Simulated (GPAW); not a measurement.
A computed C K-edge spectrum of one site in a crystal of C, with its zero at a photon energy of about 284.3 eV (raw 291.0 eV, less 6.7 eV of added terms; LDA puts this hole about 3 eV below PBE, itself good to a few eV). Method: GPAW, LDA, full core hole (charged cell) in a small cell, dipole transitions, broadening that rises with energy.

Energy from the lowest empty level; intensity scaled to a mean of 1 over the first 19 eV:

| E (eV) | intensity |
| --- | --- |
| -2.0 | 0.00 |
| -1.5 | 0.00 |
| -1.0 | 0.00 |
| -0.5 | 0.07 |
| 0.0 | 0.44 |
| 0.5 | 1.25 |
| 1.0 | 1.89 |
| 1.5 | 1.73 |
| 2.0 | 1.78 |
| 2.5 | 2.22 |
| 3.0 | 2.59 |
| 3.5 | 2.18 |
| 4.0 | 1.74 |
| 4.5 | 1.69 |
| 5.0 | 1.35 |
| 5.5 | 0.92 |
| 6.0 | 0.93 |
| 6.5 | 1.03 |
| 7.0 | 0.88 |
| 7.5 | 0.76 |
| 8.0 | 0.82 |
| 8.5 | 0.94 |
| 9.0 | 1.05 |
| 9.5 | 1.10 |
| 10.0 | 1.02 |
| 10.5 | 0.79 |
| 11.0 | 0.51 |
| 11.5 | 0.27 |
| 12.0 | 0.14 |
| 12.5 | 0.12 |
| 13.0 | 0.18 |
| 13.5 | 0.28 |
| 14.0 | 0.41 |
| 14.5 | 0.55 |
| 15.0 | 0.68 |
| 15.5 | 0.81 |
| 16.0 | 0.91 |
| 16.5 | 0.95 |
| 17.0 | 0.93 |
| 17.5 | 0.85 |
| 18.0 | 0.75 |
| 18.5 | 0.64 |
| 19.0 | 0.54 |
| 19.5 | 0.44 |
| 20.0 | 0.35 |

Question: What surroundings does the absorber have?

A K edge sees empty p states; a tetrahedral site has σ* states alone, so there is no π* peak. It is atom 1 of C (Diamond, Fd-3m), with 4 C at 1.54 Å (tetrahedral, site symmetry -43m). Its main maxima below 19 eV lie at 1.1 eV (1.91), 3.0 eV (2.59), 6.5 eV (1.03), 9.5 eV (1.10) and 16.6 eV (0.95). A near-edge spectrum doesn't fix the structure by itself; it is matched against candidates. The holes are only 5.0 Å apart, so the shape is probably not converged with cell size; no larger cell was run here. The mesh is coarse (0.25 Å⁻¹ between points), so small maxima may be mesh ripples. The structure is a published determination, not relaxed.

Measured cost of the runs behind these results (GPAW, LDA, C, cutoff 430 eV), all on 2 MPI ranks of Arm Neoverse V1, shared host:

| run | atoms | k-mesh | spectrum's k-mesh | empty bands | core hole | wall time |
| --- | --- | --- | --- | --- | --- | --- |
| SCF | 2 | 12×12×12 | – | – | – | 4.9 s |
| core-level spectrum | 16 | 5×5×5 | 6×6×6 | 57 | FCH | 90 s |

[Hosts, paths, dates, database ids (printed as entryN), source tags and the programs' standing remarks are cut or masked in the printed files.]

[Lists of maxima count a maximum above −3 eV only where it reaches 4 % of the highest in the window and stands out from its surroundings by 2 % of it (1.5 % where it reaches 55 %); shoulders and weaker maxima are passed over, and of the rest the first, up to two pre-edge ones and the few strongest are named.]
